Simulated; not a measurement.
# S_O (−1) in a 80-atom cell of In2O3 (R-3c)

Wanted: the geometry of S_O at charge −1 in In2O3 (R-3c), and the states that it brings. We take a cell of 80 host atoms with 1 O taken out and 1 S put in.

Method: plane-wave PAW DFT, r2SCAN; relaxation and single points of a defect supercell at fixed charge in a uniform background.

**1. The starting structure**

The cell holds 80 atoms: 32 In, 47 O and 1 S. Cell: a = 11.607 Å, b = 11.607 Å, c = 11.607 Å, α = 56.7°, β = 56.7°, γ = 56.7°. It derives from In2O3 (space group R-3c). Nearest the centre at fractional (0.523, 0.375, 0.727): S55 at 0.00 Å, In74 at 2.13 Å, In53 at 2.13 Å, In12 at 2.26 Å, In11 at 2.26 Å, O6 at 2.83 Å, O37 at 2.83 Å, O38 at 2.95 Å. The cell carries charge −1.

Coordinates:

```xyz
80
Lattice="5.5087 3.1804 9.7090 -5.5087 3.1804 9.7090 0.0000 -6.3609 9.7090" Properties=species:S:1:pos:R:3 pbc="T T T"
In    0.0000    0.0000    9.3634
In    0.0000    0.0000   12.4819
In    0.0000    0.0000    5.2001
In    0.0000    0.0000    2.0816
O    -1.9374   -0.1753    6.0681
O     0.8169    1.7655    6.0681
O     1.1205   -1.5902    6.0681
O     1.9374    0.1753    8.4954
O    -1.1205    1.5902    8.4954
O    -0.8169   -1.7655    8.4954
In    0.0000   -3.1804   14.2179
In    0.0000   -3.1804   17.3364
In    0.0000   -3.1804   10.0546
In    0.0000   -3.1804    6.9361
O    -1.9374   -3.3557   10.9226
O     0.8169   -1.4149   10.9226
O     1.1205   -4.7707   10.9226
O     1.9374   -3.0052   13.3499
O    -1.1205   -1.5902   13.3499
O    -0.8169   -4.9460   13.3499
In   -2.7543    1.5902   14.2179
In   -2.7543    1.5902   17.3364
In   -2.7543    1.5902   10.0546
In   -2.7543    1.5902    6.9361
O    -4.6918    1.4149   10.9226
O    -1.9374    3.3557   10.9226
O    -1.6338    0.0000   10.9226
O    -0.8169    1.7655   13.3499
O    -3.8749    3.1804   13.3499
O    -3.5713   -0.1753   13.3499
In   -2.7543   -1.5902   19.0724
In   -2.7543   -1.5902   22.1909
In   -2.7543   -1.5902   14.9091
In   -2.7543   -1.5902   11.7906
O    -4.6918   -1.7655   15.7771
O    -1.9374    0.1753   15.7771
O    -1.6338   -3.1804   15.7771
O    -0.8169   -1.4149   18.2044
O    -3.8749    0.0000   18.2044
O    -3.5713   -3.3557   18.2044
In    2.7543    1.5902   14.2179
In    2.7543    1.5902   17.3364
In    2.7543    1.5902   10.0546
In    2.7543    1.5902    6.9361
O     0.8169    1.4149   10.9226
O     3.5713    3.3557   10.9226
O     3.8749    0.0000   10.9226
O     4.6918    1.7655   13.3499
O     1.6338    3.1804   13.3499
O     1.9374   -0.1753   13.3499
In    2.7543   -1.5902   19.0724
In    2.7543   -1.5902   22.1909
In    2.7543   -1.5902   14.9091
In    2.7543   -1.5902   11.7906
S     0.8169   -1.7655   15.7771
O     3.5713    0.1753   15.7771
O     3.8749   -3.1804   15.7771
O     4.6918   -1.4149   18.2044
O     1.6338    0.0000   18.2044
O     1.9374   -3.3557   18.2044
In    0.0000    3.1804   19.0724
In    0.0000    3.1804   22.1909
In    0.0000    3.1804   14.9091
In    0.0000    3.1804   11.7906
O    -1.9374    3.0052   15.7771
O     0.8169    4.9460   15.7771
O     1.1205    1.5902   15.7771
O     1.9374    3.3557   18.2044
O    -1.1205    4.7707   18.2044
O    -0.8169    1.4149   18.2044
In    0.0000    0.0000   23.9269
In    0.0000    0.0000   27.0454
In    0.0000    0.0000   19.7636
In    0.0000    0.0000   16.6451
O    -1.9374   -0.1753   20.6316
O     0.8169    1.7655   20.6316
O     1.1205   -1.5902   20.6316
O     1.9374    0.1753   23.0589
O    -1.1205    1.5902   23.0589
O    -0.8169   -1.7655   23.0589
```

Known beforehand: the electronic dielectric constant, (5.22, 5.22, 4.98), and the static one, (12.14, 12.14, 15.15), computed on the host (DFPT, PBEsol, on the r2SCAN cell), and a cell off the functional's own equilibrium shifts the ionic part.

The cell's shortest repeat is 11.0 Å.

The run is spin-polarised, with the moment locked to 1 μB.

**2. Relaxation, r2SCAN**

Random displacements of about 0.05 Å break the site symmetry at the start, so that the relaxation can reach a distorted minimum if there is one. Forces are taken at one point at (¼, ¼, ¼). The cell holds 1 electron more than the neutral one, with a uniform background that keeps it neutral on the whole. The electron count is odd, so at least one spin is unpaired; this run locks the moment at 1 μB.

File qm1_M1.relax/input.yaml:

```yaml
crystal:
  lattice:
    - [2.75434774, 1.59022343, 4.85449674]
    - [-2.75434774, 1.59022343, 4.85449674]
    - [0.0, -3.1804468, 4.85449676]
  atoms:
    - { symbol: In, position: [0.64293421, 0.64293421, 0.64293421] }
    - { symbol: In, position: [0.85706579, 0.85706579, 0.85706579] }
    - { symbol: In, position: [0.35706579, 0.35706579, 0.35706579] }
    - { symbol: In, position: [0.14293421, 0.14293421, 0.14293421] }
    - { symbol: O, position: [0.04658888, 0.75, 0.45341112] }
    - { symbol: O, position: [0.75, 0.45341112, 0.04658888] }
    - { symbol: O, position: [0.45341112, 0.04658888, 0.75] }
    - { symbol: O, position: [0.95341112, 0.25, 0.54658888] }
    - { symbol: O, position: [0.54658888, 0.95341112, 0.25] }
    - { symbol: O, position: [0.25, 0.54658888, 0.95341112] }
  supercell: [2, 2, 2]
  defects: [{ substitution: { at: 54, symbol: S } }]
total_charge: -1
basis:
  ecutwfc: 500
  xc_grid: 2
hamiltonian:
  xc: r2scan
  pseudopotentials: { kind: paw, paw: { folder: soft_1 } }
kpoints:
  mp_grid: { grid: [1, 1, 1], shift: [0.25, 0.25, 0.25] }
magnetization:
  spin_polarized: true
  initial_magnetization: 1
  spin_locking: { lock_magnetization: hard }
scf:
  occupations: { method: fixed }
  max_iter: 100
output:
  forces: true
  charged_corrections:
    epsilon: [5.22, 5.22, 4.98]
    static_epsilon: [12.14, 12.14, 15.15]
relax:
  f_tol: 0.02
  max_steps: 80
  random_displacement: { amplitude: 0.05, seed: 6866 }
checkpoint:
  write: "../qm1_M1.relax.run"
  compress: false
  write_wavefunctions: true
  write_every: 100000
```

On the command line:

```sh
$ dft run input.yaml --threads 8 --pin off --max-ram 15073MiB --backend cpu --events-out ev --progress --plain --runs-dir out
```

Numbers of over 12 decimals in the logs are rounded to 6 here.

Log:

```text
[... repeated set-up lines and file paths are left out, and long positions are rounded to six places ...]
Warning: This run holds its total moment fixed (magnetization.spin_locking.lock_magnetization: hard) and mixes its density by anderson or broyden (scf.mixing.algorithm, typed or taken by auto). [...]
Engine: dft, x86_64-unknown-linux-gnu
Pseudopotentials: kind: paw
Pseudopotential: In, paw, valence charge 13, recommended cutoff 500 eV (meta_gga), soft_1/In.paw
Pseudopotential: O, paw, valence charge 6, recommended cutoff 500 eV (meta_gga), soft_1/O.paw
Pseudopotential: S, paw, valence charge 6, recommended cutoff 500 eV (meta_gga), soft_1/S.paw
Functional definition: r2SCAN
  parameter k0 = 0.174
  parameter k1 = 0.065
  parameter a1 = 4.9479
  exchange = r2scan_x(k0 = k0, k1 = k1, a1 = a1)
  correlation = r2scan_c
Crystal: 80 atoms, lattice volume = 1020.616 Å³
Basis set: ecut = 500 eV, 25859 PW (Γ), exchange–correlation on 180×180×180 points (8 copies of the dense FFT grid, shifted against one another)
Bands: 433, of which v1, the nominal top of the filled ones, is band 353 counted from 1 (352 counted from 0)
Symmetry: 1 space group operations
k-points: 1
Non-local potential: In, projectors of the file, l = 0: 2, l = 1: 2, l = 2: 2, l = 3: 1
Non-local potential: O, projectors of the file, l = 0: 2, l = 1: 2, l = 2: 1
Non-local potential: S, projectors of the file, l = 0: 2, l = 1: 2, l = 2: 1
PAW form: soft (Blöchl's): semilocal exchange-correlation on the pseudo side does not see the compensation charge
PAW frozen core: In, regenerated for the run's functional (the file was generated under x = pbe(κ = 0.804, μ = 0.219515), c = pbe(β = 0.066725))
PAW frozen core: O, regenerated for the run's functional (the file was generated under x = pbe(κ = 0.804, μ = 0.219515), c = pbe(β = 0.066725))
PAW frozen core: S, regenerated for the run's functional (the file was generated under x = pbe(κ = 0.804, μ = 0.219515), c = pbe(β = 0.066725))
PAW one-centre angular grid: In, 590 points (default); XC on 160 Gauss nodes
PAW one-centre angular grid: O, 302 points (default); XC on 160 Gauss nodes
PAW one-centre angular grid: S, 302 points (default); XC on 160 Gauss nodes
Initial density: superposition of atomic densities (chi_scale 0.1, normalization cell, long waves kept (reshape's long-wave potential 0.25 eV rms))
Starting moments: Σ|m| = 1 μB on 80 of 80 sites
Initial wavefunctions: pseudopotential atomic-orbital guess
Functional: x = r2scan, c = r2scan; τ floored in thin density (d = 2e-4 eV/Å³)
SCF iter   1: F=—  HF=-207218.688279 eV  |F-HF|=—  |Δ(HF+E_count)|=         —  Δρ=3.60e-2 (↑3.48e-2 ↓3.60e-2)  dr2=3.85e1  dr2_τ=9.32e-1  dr2_m=3.99e-3  M=1.000 μB ∫|m|=1.016 μB  β_m=1.20  ethr=3.10e-3  ⟨swp⟩=6.0  Hψ=2902  notcnv=0  defer=146
preconditioner: auto → Resta (q_TF=auto, 2.565 Å⁻¹)  ε∞=4.0  [insulator: Δε(μ)=1.811 eV  Ē_g=17.785 eV  n_scr=294 (ndim 8)  ℏωp=30.9 eV  f_vac=0.000  ε∞_Penn≈4.0]
spin=Collinear: Resta preconditioning applied to the charge; magnetization (m = ρ↑ − ρ↓) channel mixes plain (no charge-response kernel on spin).
SCF iter   2: F=—  HF=-207216.608938 eV  |F-HF|=—  |Δ(HF+E_count)|=    2.08e0  Δρ=2.51e-2 (↑2.51e-2 ↓2.51e-2)  dr2=1.89e1  dr2_τ=1.09e-1  dr2_m=5.21e-5  M=1.000 μB ∫|m|=1.062 μB  β_m=1.20  ethr=3.10e-3  ⟨swp⟩=2.0  Hψ=951  notcnv=0  defer=152  κ⁻¹=1.0e0(r=1)
SCF iter   3: F=—  HF=-207214.796103 eV  |F-HF|=—  |Δ(HF+E_count)|=    1.81e0  Δρ=8.71e-3 (↑8.58e-3 ↓8.71e-3)  dr2=1.89e0  dr2_τ=2.78e-2  dr2_m=1.94e-4  M=1.000 μB ∫|m|=1.089 μB  β_m=1.20  ethr=2.68e-3  ⟨swp⟩=2.0  Hψ=1811  notcnv=0  defer=156  κ⁻¹=7.7e-2(r=2)
SCF iter   4: F=—  HF=-207214.671043 eV  |F-HF|=—  |Δ(HF+E_count)|=   1.25e-1  Δρ=4.28e-3 (↑4.28e-3 ↓4.21e-3)  dr2=3.79e-1  dr2_τ=8.84e-3  dr2_m=4.81e-5  M=1.000 μB ∫|m|=1.095 μB  β_m=1.20  ethr=2.67e-4  ⟨swp⟩=2.5  Hψ=1285  notcnv=0  defer=157  κ⁻¹=6.6e-3(r=3)
SCF iter   5: F=—  HF=-207214.767312 eV  |F-HF|=—  |Δ(HF+E_count)|=   9.63e-2  Δρ=1.14e-3 (↑1.14e-3 ↓1.11e-3)  dr2=4.82e-2  dr2_τ=4.75e-4  dr2_m=6.12e-5  M=1.000 μB ∫|m|=1.083 μB  β_m=1.20  ethr=5.37e-5  ⟨swp⟩=2.0  Hψ=1007  notcnv=0  defer=157  κ⁻¹=3.4e-4(r=4)
SCF iter   6: F=—  HF=-207214.783203 eV  |F-HF|=—  |Δ(HF+E_count)|=   1.59e-2  Δρ=5.97e-4 (↑5.82e-4 ↓5.97e-4)  dr2=8.50e-3  dr2_τ=1.21e-4  dr2_m=5.15e-5  M=1.000 μB ∫|m|=1.089 μB  β_m=1.20  ethr=6.84e-6  ⟨swp⟩=2.0  Hψ=1371  notcnv=0  defer=157  κ⁻¹=1.3e-4(r=5)
SCF iter   7: F=—  HF=-207214.785332 eV  |F-HF|=—  |Δ(HF+E_count)|=   2.13e-3  Δρ=2.72e-4 (↑2.66e-4 ↓2.72e-4)  dr2=2.18e-3  dr2_τ=3.72e-5  dr2_m=5.71e-6  M=1.000 μB ∫|m|=1.087 μB  β_m=1.20  ethr=1.21e-6  ⟨swp⟩=2.0  Hψ=1245  notcnv=0  defer=157  κ⁻¹=4.6e-5(r=6)
SCF iter   8: F=—  HF=-207214.785115 eV  |F-HF|=—  |Δ(HF+E_count)|=   2.17e-4  Δρ=9.65e-5 (↑9.65e-5 ↓8.55e-5)  dr2=3.31e-4  dr2_τ=4.84e-6  dr2_m=4.27e-6  M=1.000 μB ∫|m|=1.084 μB  β_m=1.20  ethr=3.09e-7  ⟨swp⟩=2.0  Hψ=1292  notcnv=0  defer=157  κ⁻¹=8.0e-6(r=7)
SCF iter   9: F=—  HF=-207214.785283 eV  |F-HF|=—  |Δ(HF+E_count)|=   1.68e-4  Δρ=4.15e-5 (↑4.03e-5 ↓4.15e-5)  dr2=5.87e-5  dr2_τ=9.85e-7  dr2_m=5.95e-7  M=1.000 μB ∫|m|=1.084 μB  β_m=1.20  ethr=4.70e-8  ⟨swp⟩=2.0  Hψ=1401  notcnv=0  defer=157  κ⁻¹=3.3e-6(r=8)
SCF iter  10: F=—  HF=-207214.785289 eV  |F-HF|=—  |Δ(HF+E_count)|=   5.69e-6  Δρ=2.24e-5 (↑2.24e-5 ↓2.14e-5)  dr2=1.09e-5  dr2_τ=3.44e-7  dr2_m=1.18e-7  M=1.000 μB ∫|m|=1.085 μB  β_m=1.20  ethr=8.33e-9  ⟨swp⟩=2.0  Hψ=1325  notcnv=0  defer=157  κ⁻¹=5.6e-7(r=8)
SCF iter  11: F=-207214.785279 eV  HF=-207214.785280 eV  |F-HF|=1.70e-6  |Δ(HF+E_count)|=   8.64e-6  Δρ=1.37e-5 (↑1.34e-5 ↓1.37e-5)  dr2=4.43e-6  dr2_τ=1.23e-7  dr2_m=1.89e-8  M=1.000 μB ∫|m|=1.084 μB  ethr=1.42e-9  ⟨swp⟩=4.0  Hψ=2192  notcnv=0
SCF 1 converged in 11 iterations: F = -207214.785279 eV  dr2 = 4.43e-6
  greatest PAW one-centre occupation: 0.990 electrons in one spin orbital (limit 2), on the In atom at site 33 (counted from 0), in its partial waves of l = 2
relax step   1: F+E_penalty+E_count = -207214.78527864 eV  Δ(F+E_penalty+E_count) = +0.000e0 eV  max|allowed force component| = 5.529e0 eV/Å  Δτ_max = 0.0000 Å  (11 SCF iters, dr2 threshold 1.00e-5 eV, accepted)
[... the SCF cycles and remarks between the steps are left out from here to the last step ...]
relax step   2: F+E_penalty+E_count = -207217.87321866 eV  Δ(F+E_penalty+E_count) = -3.088e0 eV  max|allowed force component| = 1.097e0 eV/Å  Δτ_max = 0.1948 Å  (9 SCF iters, dr2 threshold 1.00e-4 eV, accepted)
[...]
SCF iter   2: F=—  HF=-207218.550129 eV  |F-HF|=—  |Δ(HF+E_count)|=   9.00e-4  Δρ=1.15e-4 (↑1.15e-4 ↓1.15e-4)  dr2=3.34e-4  dr2_τ=5.33e-6  dr2_m=1.56e-8  M=1.000 μB ∫|m|=1.083 μB  β_m=1.20  ethr=1.43e-7  ⟨swp⟩=2.0  Hψ=1651  notcnv=0  defer=157  κ⁻¹=1.0e0(r=1)
SCF iter   3: F=—  HF=-207218.550097 eV  |F-HF|=—  |Δ(HF+E_count)|=   3.21e-5  Δρ=6.73e-5 (↑6.73e-5 ↓6.73e-5)  dr2=1.20e-4  dr2_τ=1.93e-6  dr2_m=2.70e-9  M=1.000 μB ∫|m|=1.083 μB  β_m=1.20  ethr=4.74e-8  ⟨swp⟩=2.0  Hψ=1325  notcnv=0  defer=152  κ⁻¹=2.3e-2(r=2)
SCF iter   4: F=—  HF=-207218.550127 eV  |F-HF|=—  |Δ(HF+E_count)|=   3.00e-5  Δρ=1.84e-5 (↑1.84e-5 ↓1.84e-5)  dr2=1.60e-5  dr2_τ=1.34e-7  dr2_m=1.31e-9  M=1.000 μB ∫|m|=1.083 μB  β_m=1.20  ethr=1.70e-8  ⟨swp⟩=2.0  Hψ=1325  notcnv=0  defer=152  κ⁻¹=7.6e-4(r=3)
SCF iter   5: F=—  HF=-207218.551642 eV  |F-HF|=—  |Δ(HF+E_count)|=   1.52e-3  Δρ=9.69e-6 (↑9.69e-6 ↓9.64e-6)  dr2=4.77e-6  dr2_τ=2.88e-8  dr2_m=1.60e-9  M=1.000 μB ∫|m|=1.083 μB  β_m=1.20  ethr=2.28e-9  ⟨swp⟩=2.0  Hψ=1005  notcnv=0  defer=152  κ⁻¹=3.8e-4(r=4)
SCF iter   6: F=—  HF=-207218.551642 eV  |F-HF|=—  |Δ(HF+E_count)|=   4.26e-7  Δρ=2.76e-6 (↑2.76e-6 ↓2.73e-6)  dr2=2.66e-7  dr2_τ=4.91e-9  dr2_m=1.16e-9  M=1.000 μB ∫|m|=1.083 μB  β_m=1.20  ethr=6.77e-10  ⟨swp⟩=2.0  Hψ=1325  notcnv=0  defer=152  κ⁻¹=5.8e-5(r=5)
SCF iter   7: F=-207218.551642 eV  HF=-207218.551642 eV  |F-HF|=1.17e-7  |Δ(HF+E_count)|=   1.06e-7  Δρ=1.91e-6 (↑1.87e-6 ↓1.91e-6)  dr2=9.40e-8  dr2_τ=1.82e-9  dr2_m=3.76e-10  M=1.000 μB ∫|m|=1.083 μB  ethr=1.42e-11  ⟨swp⟩=3.5  Hψ=2257  notcnv=0
SCF 5 converged in 7 iterations: F = -207218.551642 eV  dr2 = 9.40e-8
relax step   5: F+E_penalty+E_count = -207218.55164198 eV  Δ(F+E_penalty+E_count) = -1.919e-3 eV  max|allowed force component| = 3.592e-3 eV/Å  Δτ_max = 0.0060 Å  (7 SCF iters, accepted)
NSCF: frozen V_eff on 1 k-points
the band table was solved once a step of the walk had ended and its energy, with any forces and stress, was formed, with the checks that follow a solve (3377 applications of the Hamiltonian). They found nothing against the state; [...]
iter 1 solved again at ethr=1.33e-11 eV; its pass at ethr=3.10e-3 eV (dr2=9.40e-8 eV) is discarded
SCF iter   1: F=—  HF=-207218.551642 eV  |F-HF|=—  |Δ(HF+E_count)|=         —  Δρ=1.91e-6 (↑1.87e-6 ↓1.91e-6)  dr2=9.40e-8  dr2_τ=1.82e-9  dr2_m=3.75e-10  M=1.000 μB ∫|m|=1.083 μB  β_m=1.20  ethr=1.33e-11  ⟨swp⟩=1.0  Hψ=2402  notcnv=0
SCF iter   2: F=-207218.551642 eV  HF=-207218.551642 eV  |F-HF|=6.46e-8  |Δ(HF+E_count)|=   6.17e-8  Δρ=1.45e-6 (↑1.45e-6 ↓1.44e-6)  dr2=5.94e-8  dr2_τ=9.90e-10  dr2_m=1.49e-11  M=1.000 μB ∫|m|=1.083 μB  ethr=1.33e-11  ⟨swp⟩=2.0  Hψ=1579  notcnv=0
SCF 6 converged in 2 iterations: F = -207218.551642 eV  dr2 = 5.94e-8
NSCF: frozen V_eff on 1 k-points
the band table was solved once a step of the walk had ended and its energy, with any forces and stress, was formed, with the checks that follow a solve (2395 applications of the Hamiltonian). They found nothing against the state; [...]
SCF converged after 2 iterations
Stability not checked: this state was not tested for a lower state beside it, because the mixer in use, unlike msr1, does not test its closes by its own steps (another_mixer; see scf.mixing.algorithm and scf.lower_state_search)
Magnetization: 1.0000 μB (353.0000 up, 352.0000 down)
Absolute magnetization: 1.0533 μB (∫|ρ↑−ρ↓|, with the PAW one-centre terms)
Spin contamination: 0.0001 ħ² per cell (⟨S²⟩ above its minimum at these occupations)
Per-site moments (μB) at R_I (Å): [(0.00414429, 0.875944), (0.00473112, 0.877624), (0.00356125, 0.869804), [... 77 left out ...]
Free energy (F): -207218.551642 eV
Harris-Foulkes:  -207218.551642 eV  (|F-HF|=6.46e-8)
Internal energy: -207218.551642 eV  (E = F + TS)
E sigma→0 (E₀):  -207218.551642 eV
Fermi energy:    10.915899 (↑ 10.915899, ↓ 9.027678) eV
--- Per-component energies (eV) ---
  E_band       = -113.637684
  E_kinetic    = 15180.744490
  E_local      = -45040.840497  (includes V_loc(G=0)·N_el)
  E_nonlocal   = 13047.381203
  E_hartree    = 17799.239442
  E_xc         = -7598.602732
  E_vxc        = -7865.776942  (∫ρ·V_xc dr)
  E_paw        = -144067.142773  (= ΣΔE_a)
  E_vpaw       = -11538.569188  (= ΣTr[D̂ρ^β])
  E_aug_tail   = 0.009234  (compensation charges beyond the density's cutoff)
  E_vtau       = 504.936415  (kinetic-family band-sum trace: ∫τ·v_τ [+ j·A + Jᵃ·Aᵃ] dr)
  E_ewald      = -56568.626596
  E_core_change = 29.286587  (= ΣΔE_core)
  E_smearing   = -0.000000  (= −TS)
  E_closure    = -0.000000  (closes the sum)
  E_deformation_potential = -17.812051  (in the stress; not in F)
  Σ components = -207218.551642   (vs F -207218.551642, Δ=0.00e0)
--- Forces (eV/Å), atoms counted from 1 ---
  atom   1  In     0.00038389     0.00041219     0.00041222
  atom   2  In    -0.00009889     0.00018760    -0.00137379
  [... 3 atoms left out ...]
  atom   6  O      0.00062757    -0.00259778     0.00096391
  [... 4 atoms left out ...]
  atom  11  In     0.00341889     0.00076845     0.00299378
  atom  12  In    -0.00025479     0.00314372    -0.00345796
  [... 5 atoms left out ...]
  atom  18  O      0.00140641    -0.00002603    -0.00275530
  [... 18 atoms left out ...]
  atom  37  O     -0.00236993    -0.00047959    -0.00113863
  atom  38  O     -0.00042866     0.00052301     0.00264118
  [... 14 atoms left out ...]
  atom  53  In     0.00051871    -0.00189417     0.00000498
  [... 1 atom left out ...]
  atom  55  S      0.00167011     0.00360583     0.00000711
  [... 3 atoms left out ...]
  atom  59  O     -0.00091753    -0.00016550    -0.00108884
  [... 14 atoms left out ...]
  atom  74  In    -0.00105383    -0.00021191     0.00093911
  [... 6 atoms left out ...]
  max |Σ_I F_I| component: 3.38e-4 eV/Å
--- Charged-cell corrections in eV (Makov–Payne, q = -1.000 e, ε = [12.140, 12.140, 15.150]) ---
  F (periodic)     = -207218.551642  (uncorrected; the corrections below are reported, never added to it)
  E_corr1          = +0.158000  (monopole, q²α_M/2ε̄L, of the cell on which ε is isotropic)
  F Makov-Payne    = -207218.393642  (F + E_corr1; no measured alignment; for a localised charge, not one spread in a band: unchecked)
  no potential alignment in this run, which stands beside a crystal: run the host's input off dft write-host-input, and read the two finished runs by dft place-levels (neither reads a slab, a wire or a sheet, whose cell leaves a vacuum)
--- Band table (eV) ---
  k-point 0 ↑: bands = ["-9.8884", "-9.6278", "-9.5697", "-9.5348", [... 425 left out ...] "19.8345", "19.9047", "19.9774", "19.9883"]
  k-point 0 ↓: bands = ["-9.8731", "-9.6125", "-9.5548", "-9.5195", [... 425 left out ...] "19.8661", "19.9359", "20.0074", "20.0208"]
--- Relaxed structure (5 steps of the walk, 5 accepted, 0 SCFs on fresh bases) ---
  F+E_penalty+E_count = -207218.55164198 eV   max|allowed force component| = 3.592e-3 eV/Å
  atoms:
    - { symbol: In, position: [0.319515, 0.322891, 0.325021] }
    - { symbol: In, position: [0.429914, 0.425791, 0.432587] }
    [... 3 atoms left out ...]
    - { symbol: O, position: [0.370101, 0.226561, 0.027521] }
    [... 4 atoms left out ...]
    - { symbol: In, position: [0.312268, 0.313541, 0.827937] }
    - { symbol: In, position: [0.421697, 0.436105, 0.937378] }
    [... 5 atoms left out ...]
    - { symbol: O, position: [0.475734, 0.119448, 0.772738] }
    [... 18 atoms left out ...]
    - { symbol: O, position: [0.222119, 0.523069, 0.879550] }
    - { symbol: O, position: [0.476890, 0.630196, 0.773895] }
    [... 14 atoms left out ...]
    - { symbol: In, position: [0.698409, 0.150411, 0.671700] }
    [... 1 atom left out ...]
    - { symbol: S, position: [0.535250, 0.374804, 0.714414] }
    [... 3 atoms left out ...]
    - { symbol: O, position: [0.778322, 0.485710, 0.619027] }
    [... 14 atoms left out ...]
    - { symbol: In, position: [0.577923, 0.599214, 0.551224] }
    [... 6 atoms left out ...]
```

The job ended after 3.7 min (8 threads of AMD EPYC 7R32 (Zen 2), shared host; peak memory 6.8 GiB).

Step by step:

| step | energy less that of the first step (eV) | largest force component (eV/Å) |
| --- | --- | --- |
| 1 | 0.0000 | 5.5292 |
| 2 | -3.0879 | 1.0966 |
| 3 | -3.7521 | 0.1953 |
| 4 | -3.7644 | 0.0565 |
| 5 | -3.7664 | 0.0036 |

The atoms that moved most (Å, from the sites as typed, ahead of the random displacement, the mean shift of all atoms taken out):

| atom | dx | dy | dz | length |
| --- | --- | --- | --- | --- |
| In53 | 0.268 | 0.023 | -0.141 | 0.303 |
| In74 | -0.114 | 0.243 | 0.141 | 0.303 |
| O79 | 0.105 | -0.066 | -0.095 | 0.156 |
| O70 | -0.110 | 0.057 | 0.094 | 0.156 |
| S55 | 0.070 | 0.121 | 0.000 | 0.140 |
| In12 | -0.076 | -0.048 | 0.098 | 0.134 |
| In11 | -0.004 | -0.090 | -0.098 | 0.133 |
| O50 | 0.086 | 0.028 | -0.084 | 0.123 |

The largest force component ends at 0.0036 eV/Å, within the tolerance of 0.02 eV/Å. The energy fell by 3.77 eV, counted from the randomly displaced start.

Neighbours of S55 at the end:

| atom | distance (Å) |
| --- | --- |
| In53 | 2.363 |
| In74 | 2.363 |
| In12 | 2.487 |
| In11 | 2.487 |
| O6 | 2.990 |
| O37 | 2.990 |
| O38 | 3.042 |
| O18 | 3.042 |

(Continued in part 2 of 2.)

[Logs are printed without paths, hosts, clocks, repeated set-up lines and the standing remarks that a program may print on its own settings, such as how far it seeks lower states.]

[Hosts, paths, dates, database ids (printed as entryN), source tags and the programs' standing remarks are cut or masked in the printed files.]

[A defect's name tells the site on which it was built; relaxed atoms can leave that site.]

[For some hosts the program warned that the k-mesh of the response run may be too coarse for force constants and the static dielectric constant; such warnings are not shown here.]
